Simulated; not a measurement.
# Optical spectrum of Te2Mo, level by level, part 2 of 2

Settings are changed, step by step, from a base run on Te2Mo.

DFT, PBE, plane-wave PAW, default files, scalar-relativistic, independent-particle optical response without local fields.

So far. Step 4 (Hybrid HSE06): Against “base functional on a coarse mesh, 6×6×2”: ε∞ goes from 18.9 to 14.4 and the least direct gap goes from 1.04 to 1.46 eV, at 174 times that run's time. Step 5 (Functional LDA): ε∞ goes from 18.7 to 19.0, the least direct gap goes from 1.04 to 1.03 eV, the onset goes from 1.04 to 1.03 eV and the main peak goes from 2.56 to 2.54 eV, at about the same cost.

In doubt: masses and optical values from hybrid runs of this build are listed as unsure, which bears on optical spectra.

## (6) Functional r2SCAN (continued)

Level of this step: DFT, r2SCAN, plane-wave PAW, default files, scalar-relativistic, independent-particle optical response without local fields.

The Im ε, E ∥ x or y has structure finer than the step of the table below, so its rows give means over 1 eV, whole bins alone (the curve runs from 0 to 19.1 eV). Peaks (eV: height): base run 1.8: 24.3, 2.5: 25.6, 3.3: 22.6, 8.5: 7.27; functional r2SCAN 1.9: 21.7, 2.8: 24.4, 3.5: 20.4, 9.1: 7.09.

The runs together, line E ∥ x or y. The Im ε, E ∥ x or y by photon energy; means over each step:

| photon energy (eV) | base run | functional r2SCAN |
| --- | --- | --- |
| 1 | 4.48 | 2.77 |
| 2 | 19.8 | 17.2 |
| 3 | 21.8 | 19.7 |
| 4 | 17.1 | 17.0 |
| 5 | 11.1 | 12.5 |
| 6 | 3.86 | 4.95 |
| 7 | 3.03 | 2.63 |
| 8 | 6.13 | 3.59 |
| 9 | 5.67 | 6.56 |
| 10 | 3.21 | 4.70 |
| 11 | 2.31 | 2.58 |
| 12 | 1.94 | 2.21 |
| 13 | 1.46 | 1.82 |
| 14 | 1.06 | 1.26 |
| 15 | 0.821 | 0.984 |
| 16 | 0.564 | 0.720 |
| 17 | 0.437 | 0.514 |
| 18 | 0.356 | 0.408 |

ε∞ goes from 18.7 to 16.9, the least direct gap goes from 1.04 to 1.13 eV, the onset goes from 1.04 to 1.13 eV and the main peak goes from 2.56 to 2.75 eV, at 1.3 times the base run's time.

## (7) Static response with local fields, r2SCAN

A static field by perturbation theory: the induced potential is included, and the Born charges come with it.

This step: DFT, r2SCAN, plane-wave PAW, default files, scalar-relativistic, static field response by perturbation theory with local fields.

Input file input.yaml:

```yaml
crystal:
  lattice:
    - [3.5182, 0.0, 0.0]
    - [-1.7591, 3.0468505756, 0.0]
    - [0.0, 0.0, 13.9736]
  atoms:
    - { symbol: Te, position: [0.6666666667, 0.3333333333, 0.379] }
    - { symbol: Te, position: [0.3333333333, 0.6666666667, 0.879] }
    - { symbol: Te, position: [0.6666666667, 0.3333333333, 0.121] }
    - { symbol: Te, position: [0.3333333333, 0.6666666667, 0.621] }
    - { symbol: Mo, position: [0.6666666667, 0.3333333333, 0.75] }
    - { symbol: Mo, position: [0.3333333333, 0.6666666667, 0.25] }
kpoints:
  mp_grid: { grid: [7, 7, 2] }
scf:
  occupations: { method: fixed }
hamiltonian:
  xc: r2scan
  pseudopotentials: { kind: paw }
dielectric: {}
```

Run with:

```
> dft run input.yaml --threads 4 --pin off --max-ram 8192MiB --backend cpu --events-out ev --progress --plain --runs-dir out
```

Numbers of over 12 decimals in the logs are rounded to 6 here.

What it wrote:

```text
[...]
Crystal: 6 atoms, lattice volume = 149.789 Å³
Basis set: ecut = 500 eV, 3795 PW (Γ), exchange–correlation on 108×108×432 points (64 copies of the dense FFT grid, shifted against one another)
Bands: 56, of which v1, the nominal top of the filled ones, is band 46 counted from 1 (45 counted from 0)
[...]
k-points: 32 of 98 (irreducible under 2 space group operations, time reversal used)
[...]
SCF 1 converged in 10 iterations: F = -37916.225297 eV  dr2 = 1.37e-11
[...]
DFPT response loops at Γ: preconditioner auto → Resta (q_TF=auto, 2.515 Å⁻¹)  ε∞=7.9 (no band partly filled); β = 1.00, the filter's whole step (`scf.mixing.beta` (0.50) is not read by the response loops at its default; to damp them type it under 1.00, their step now; it binds the ground state too); Broyden in place of MSR1
[...]
Bands: 47, of which v1, the nominal top of the filled ones, is band 46 counted from 1 (45 counted from 0)
k-points: 112 of 784 (irreducible under 8 space group operations)
[...]
SCF 1 converged in 6 iterations: F = -37915.815293 eV  dr2 = 8.68e-9
[...]
SCF converged after 10 iterations
Free energy (F): -37916.225297 eV
[...]
Fermi energy:    12.386216 eV
[...]
ε∞ (high-frequency dielectric tensor):
[...]
solved inside a basis spanned on kpoints, on 14×14×4 k-points, its susceptibility summed on 16×16×4: ε∞ is read to err by 1.1e-1, Z* by 2.7e-2 e (field_mesh: kpoints solves on kpoints); Z* is corrected for what the basis lacks
```

Wall time 2.6 min (4 threads of Intel Xeon 6975P-C (Granite Rapids), shared host); peak memory 3.1 GiB; 10 min of CPU time.

Read-outs, printed or worked out from the files:

* electronic dielectric constant ε∞, mean over x, y and z (by symmetry where fewer were run): 15.94

ε∞ with local fields:

```
19.04  0.00  0.00
 0.00 19.04  0.00
 0.00  0.00  9.74
```

Diagonal elements. Born, by row:

| atom | Z*xx (e) | Z*yy (e) | Z*zz (e) |
| --- | --- | --- | --- |
| Te1 | 1.568 | 1.568 | 0.746 |
| Te2 | 1.568 | 1.568 | 0.746 |
| Te3 | 1.568 | 1.568 | 0.746 |
| Te4 | 1.568 | 1.568 | 0.746 |
| Mo5 | -3.135 | -3.135 | -1.493 |
| Mo6 | -3.135 | -3.135 | -1.493 |

The principal values of the ε∞ with local fields are 9.74, 19.04 and 19.04.

## (8) Runs side by side

Missteps, static runs and runs along another axis are left out of this table.

Times are for 4 threads of Intel Xeon 6975P-C (Granite Rapids), shared host. Results by setting:

| no. | run | electronic dielectric constant ε∞, mean over x, y and z (by symmetry where fewer were run) | least direct gap on the mesh (eV) | time | memory (GiB) |
| --- | --- | --- | --- | --- | --- |
| 1 | spectrum | 18.73 | 1.041 | 80 s | 2.0 |
| 2 | base functional on a coarse mesh, 6×6×2 (k not converged) | 18.92 | 1.040 | 1.9 s | 0.49 |
| 3 | hybrid HSE06 (k not converged) | 14.37 | 1.458 | 5.6 min | 1.5 |
| 4 | functional LDA | 19.03 | 1.034 | 73 s | 2.0 |
| 5 | functional r2SCAN | 16.94 | 1.126 | 1.7 min | 2.4 |

## (9) Outcome

- electronic dielectric constant ε∞, mean over x, y and z (by symmetry where fewer were run) (independent particles): 18.7
- absorption onset, first axis (α over 10⁴ cm⁻¹, or the direct gap if that lies higher): 1.04 eV
- main peak of Im epsilon, first axis: 2.56 eV
- photocurrent from vertical transitions in a film 500 nm thick on a perfect mirror (two passes), AM1.5G, no front reflection, all carriers collected: 45.8 mA/cm²
- electronic dielectric constant ε∞, mean over x, y and z (by symmetry where fewer were run) (static response with local fields, r2SCAN): 15.9

In words: ε∞ moves most in “hybrid HSE06, against base functional on a coarse mesh, 6×6×2” (-24 %), “functional r2SCAN” (-10 %) and “functional LDA” (+2 %). Absorption passes 10⁴ cm⁻¹ from the direct gap on, 1.04 eV, in the infrared, so it absorbs across the visible. Across the runs of step 8 the electronic dielectric constant ε∞, mean over x, y and z (by symmetry where fewer were run) runs from 14.4 (hybrid HSE06 (k not converged)) to 19.0 (functional LDA), while the wall time spans a factor of 174. In the base spectrum excitons and phonon-assisted transitions are missing, and so are local fields; PBE gaps are as a rule too small, which pulls the onset down and ε∞ up. In the base run ε includes the program's bounded estimate of what the bands above those summed add. Spin-orbit coupling is left out although heavy atoms are present. Besides steps told in other documents, this task had 1 step that ran out of time; those not told in a step above aren't shown.

Calculation against experiment:

```
                     quantity  measured  PBE, no local fields  LDA, no local fields  r2SCAN, no local fields
refractive index (at 1550 nm)      4.84         4.94 (+2.0 %)         4.98 (+2.9 %)            4.65 (-4.0 %)
```

Measured values from pmc:9306003 (2022).

Verdict: The refractive index is off by +2.0 % at PBE, no local fields. No cell relaxation is part of this session. Limits of convergence are named above.

[Logs are printed without paths, hosts, clocks, repeated set-up lines and the standing remarks that a program may print on its own settings, such as how far it seeks lower states.]

[Hosts, paths, dates, database ids (printed as entryN), source tags and the programs' standing remarks are cut or masked in the printed files.]
